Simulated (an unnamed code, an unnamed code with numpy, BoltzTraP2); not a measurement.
# Ca2Ge: deformation potentials from strained cells, part 2 of 2

What does a small strain do to the gap and valleys of Ca2Ge? The cell was relaxed beforehand at this level; its volume lies 7.1 % under that of the starting entry.

unnamed code; DFT LDA, scalar-relativistic, plane waves, PAW.

So far. Step 6 (Strained cell: along z, +0.5 %): At this level the gap is 0.44 eV on the k-mesh of the self-consistent run, which can miss the band edges. Step 7 (Strained cell: along z, -0.5 %): The run ends at a pressure of 0.20 GPa.

## Step 8: Strained cell: shear along [111], +0.5 %

A shear along [111] gives the trigonal potential and C44. The ions follow it, since the sublattices can shift against each other.

The cell differs from the one that the last finished run ended in (a 4.946 → 4.984 Å, b 4.946 → 4.984 Å, c 4.959 → 4.984 Å, α 59.9 → 59.3°, β 59.9 → 59.3°, γ 60.2 → 59.3°).

input.yaml reads:

```yaml
crystal:
  lattice:
    - [0.0350631459, 3.523846162, 3.523846162]
    - [3.523846162, 0.0350631459, 3.523846162]
    - [3.523846162, 3.523846162, 0.0350631459]
  atoms:
    - { symbol: Ca, position: [0.75, 0.75, 0.75] }
    - { symbol: Ca, position: [0.25, 0.25, 0.25] }
    - { symbol: Ge, position: [0.0, 0.0, 0.0] }
kpoints:
  mp_grid: { grid: [8, 8, 8] }
hamiltonian:
  xc: lda
scf:
  occupations: { method: gaussian, width: 0.01 }
  n_extra_bands: 7
output:
  forces: true
  stress: true
  eigenvalues: true
  eigenstates:
    kpoints:
      - [0.0, 0.5, 0.5]
      - [0.5, 0.0, 0.5]
      - [0.5, 0.5, 0.0]
      - [0.0, 0.5, 0.5]
      - [0.5, 0.0, 0.5]
      - [0.5, 0.5, 0.0]
  write_potential: true
  volumetric_format: npy
relax:
  adjacent_minimum: "off"
  f_tol: 0.002
  max_steps: 30
```

Run with:

```
$ dft run input.yaml --threads 2 --pin off --max-ram 5120MiB --backend cpu --events-out ev --progress --plain --runs-dir out
```

Numbers of over 12 decimals in the logs are rounded to 6 here.

Output:

```text
[...]
k-point 64: bands = [... 13 lower, -0.6686, 4.1285, 6.1045, 6.1045, 8.6770, 8.6770, 8.9731, 9.2325, ... 3 higher]
--- Relaxed structure (3 steps of the walk, 3 accepted, 0 SCFs on fresh bases) ---
  F+E_penalty+E_count = -7762.90466416 eV   max|allowed force component| = 1.110e-5 eV/Å
  atoms:
    - { symbol: Ca, position: [0.750476, 0.750476, 0.750476] }
    - { symbol: Ca, position: [0.249524, 0.249524, 0.249524] }
    - { symbol: Ge, position: [0, 0, 0] }
[key lines of the parts left out:]
SCF converged after 5 iterations
Free energy (F): -7762.904664 eV
Fermi energy:    6.455240 eV
P = ⅓ Tr σ = -0.0017 GPa (-0.017 kbar)
```

It took 9.6 s on 2 threads of Arm Neoverse V2, shared host; peak memory 0.41 GiB; 19 s of CPU time.

From the run's Fermi level; bands 1 to 17 are filled. Levels at the listed points:

```tsv
k1	k2	k3	band 15 (eV)	band 16 (eV)	band 17 (eV)	band 18 (eV)	band 19 (eV)	band 20 (eV)
0	0.5	0.5	-2.343	-0.2661	-0.2112	0.2112	1.461	2.225
0.5	0	0.5	-2.343	-0.2661	-0.2112	0.2112	1.461	2.225
0.5	0.5	0	-2.343	-0.2661	-0.2112	0.2112	1.461	2.225
0	0.5	0.5	-2.343	-0.2661	-0.2112	0.2112	1.461	2.225
0.5	0	0.5	-2.343	-0.2661	-0.2112	0.2112	1.461	2.225
0.5	0.5	0	-2.343	-0.2661	-0.2112	0.2112	1.461	2.225
```

## Step 9: Strained cell: shear along [111], -0.5 %

The same strain reversed: the difference of the two runs gives the linear term.

The cell differs from the one that the last finished run ended in (a 4.984 → 4.934 Å, b 4.984 → 4.934 Å, c 4.984 → 4.934 Å, α 59.3 → 60.7°, β 59.3 → 60.7°, γ 59.3 → 60.7°).

Changes to input.yaml since step 8:

```diff
@@ -2,5 +2,5 @@
   lattice:
-    - [0.0350631459, 3.523846162, 3.523846162]
-    - [3.523846162, 0.0350631459, 3.523846162]
-    - [3.523846162, 3.523846162, 0.0350631459]
+    - [-0.0350631459, 3.4887830162, 3.4887830162]
+    - [3.4887830162, -0.0350631459, 3.4887830162]
+    - [3.4887830162, 3.4887830162, -0.0350631459]
   atoms:
```

Output:

```text
[...]
Crystal: 3 atoms, lattice volume = 86.208 Å³
Basis set: ecut = 420 eV, 1681 PW (Γ)
Bands: 24, of which v1, the nominal top of the filled ones, is band 17 counted from 1 (16 counted from 0)
Symmetry: 12 space group operations
[...]
k-points: 65 of 512
[...]
k-point 64: bands = [... 13 lower, -0.6410, 4.2075, 6.0548, 6.0548, 8.6194, 8.6194, 8.9497, 9.1209, ... 3 higher]
--- Relaxed structure (3 steps of the walk, 3 accepted, 0 SCFs on fresh bases) ---
  F+E_penalty+E_count = -7762.90463369 eV   max|allowed force component| = 1.675e-5 eV/Å
  atoms:
    - { symbol: Ca, position: [0.749423, 0.749423, 0.749423] }
    - { symbol: Ca, position: [0.250577, 0.250577, 0.250577] }
    - { symbol: Ge, position: [0, 0, 0] }
[key lines of the parts left out:]
SCF converged after 5 iterations
Free energy (F): -7762.904634 eV
Fermi energy:    6.455683 eV
P = ⅓ Tr σ = -0.0024 GPa (-0.024 kbar)
```

It took 9.4 s on 2 threads; peak memory 0.41 GiB; 18 s of CPU time.

From the run's Fermi level; bands 1 to 17 are filled. Levels at the listed points:

```tsv
k1	k2	k3	band 15 (eV)	band 16 (eV)	band 17 (eV)	band 18 (eV)	band 19 (eV)	band 20 (eV)
0	0.5	0.5	-2.344	-0.2674	-0.2108	0.2108	1.461	2.224
0.5	0	0.5	-2.344	-0.2674	-0.2108	0.2108	1.461	2.224
0.5	0.5	0	-2.344	-0.2674	-0.2108	0.2108	1.461	2.224
0	0.5	0.5	-2.344	-0.2674	-0.2108	0.2108	1.461	2.224
0.5	0	0.5	-2.344	-0.2674	-0.2108	0.2108	1.461	2.224
0.5	0.5	0	-2.344	-0.2674	-0.2108	0.2108	1.461	2.224
```

## Step 10: Deformation potentials

Levels of different cells share no zero. Differences between bands need none; single edges are taken against the potential at the nuclei and a deep semicore band.

This step: DFT LDA, scalar-relativistic, plane waves, PAW (unnamed code with numpy post-processing).

This step gave:

| Item | Value |
| --- | --- |
| bulk modulus | 40.9 GPa |
| conduction volume potential | 3.738 eV, from the deepest semicore band |
| valence volume potential | 2.267 eV, from the deepest semicore band |
| C11 | 87.7 GPa |
| C12 | 17.5 GPa |
| C44 | 21.5 GPa |
| Ξu of the X valleys | -2.433 eV, Herring-Vogt Xi_u of that conduction valley |
| volume deformation potential of the gap | 1.471 eV, dE_gap/dlnV |
| pressure coefficient of the gap | -35.9 meV/GPa |

Central differences at +-0.005; hydro per unit volume strain; trig: xy = yz = xz; mean over a degenerate set; potential at the nuclei: smooth potential under a Gaussian of 0.2 Å, mean over atoms; neither reference gives absolute potentials. Deformation, by row:

```tsv
strain	band	point	kx (Å⁻¹)	ky (Å⁻¹)	kz (Å⁻¹)	dE/d(strain), from the electrostatic potential at the nuclei (eV)	the same from the deepest semicore band (eV)	lowest branch less the mean (eV)	highest branch less the mean (eV)
hydro	conduction	X	-0.896	0	0	3.557	3.738	-	-
hydro	valence	X	-0.896	0	0	2.086	2.267	0	0
zz	conduction	X	-0.896	0	0	4.362	4.548	-	-
zz	conduction	X	0	0	-0.896	1.929	2.115	-	-
zz	valence	X	-0.896	0	0	0.675	0.861	-0.767	0.767
zz	valence	X	0	0	-0.896	4.89	5.076	0	0
trig	conduction	X	-0.896	0	0	-0.006	-0.004	-	-
trig	valence	X	-0.896	0	0	-0.007	-0.005	-5.571	5.571
```

One per cent more volume, by uniform scaling, moves the gap of 0.45 eV by +15 meV.

## Step 11: Outcome

```yaml
bulk_modulus: 40.9 GPa
conduction_volume_potential: 3.738 eV, from the deepest semicore band
valence_volume_potential: 2.267 eV, from the deepest semicore band
c11: 87.7 GPa
c12: 17.5 GPa
c44: 21.5 GPa
u_of_the_x_valleys: -2.433 eV, Herring-Vogt Xi_u of that conduction valley
volume_deformation_potential_of_the_gap: 1.471 eV, dE_gap/dlnV
pressure_coefficient_of_the_gap: -35.9 meV/GPa
```

What this shows: The gap changes by 1.47 eV per unit of uniform volume strain, and by -36 meV per GPa of hydrostatic pressure. Uniform shrinking of the cell narrows the gap. A stretch along a cube axis splits the equivalent conduction valleys, which repopulates them and changes the conductivity mass. Differences between bands need no reference. Shifts of a single edge depend on the reference, and neither one used here is absolute. Spin–orbit coupling is left out, which can shift and split bands of the heavier elements.

[Launcher and loader lines and one remark on files are left out of these logs.]

[Logs are printed without paths, hosts, clocks, repeated set-up lines and the standing remarks that a program may print on its own settings, such as how far it seeks lower states.]

[Hosts, paths, dates, database ids (printed as entryN), source tags and the programs' standing remarks are cut or masked in the printed files.]
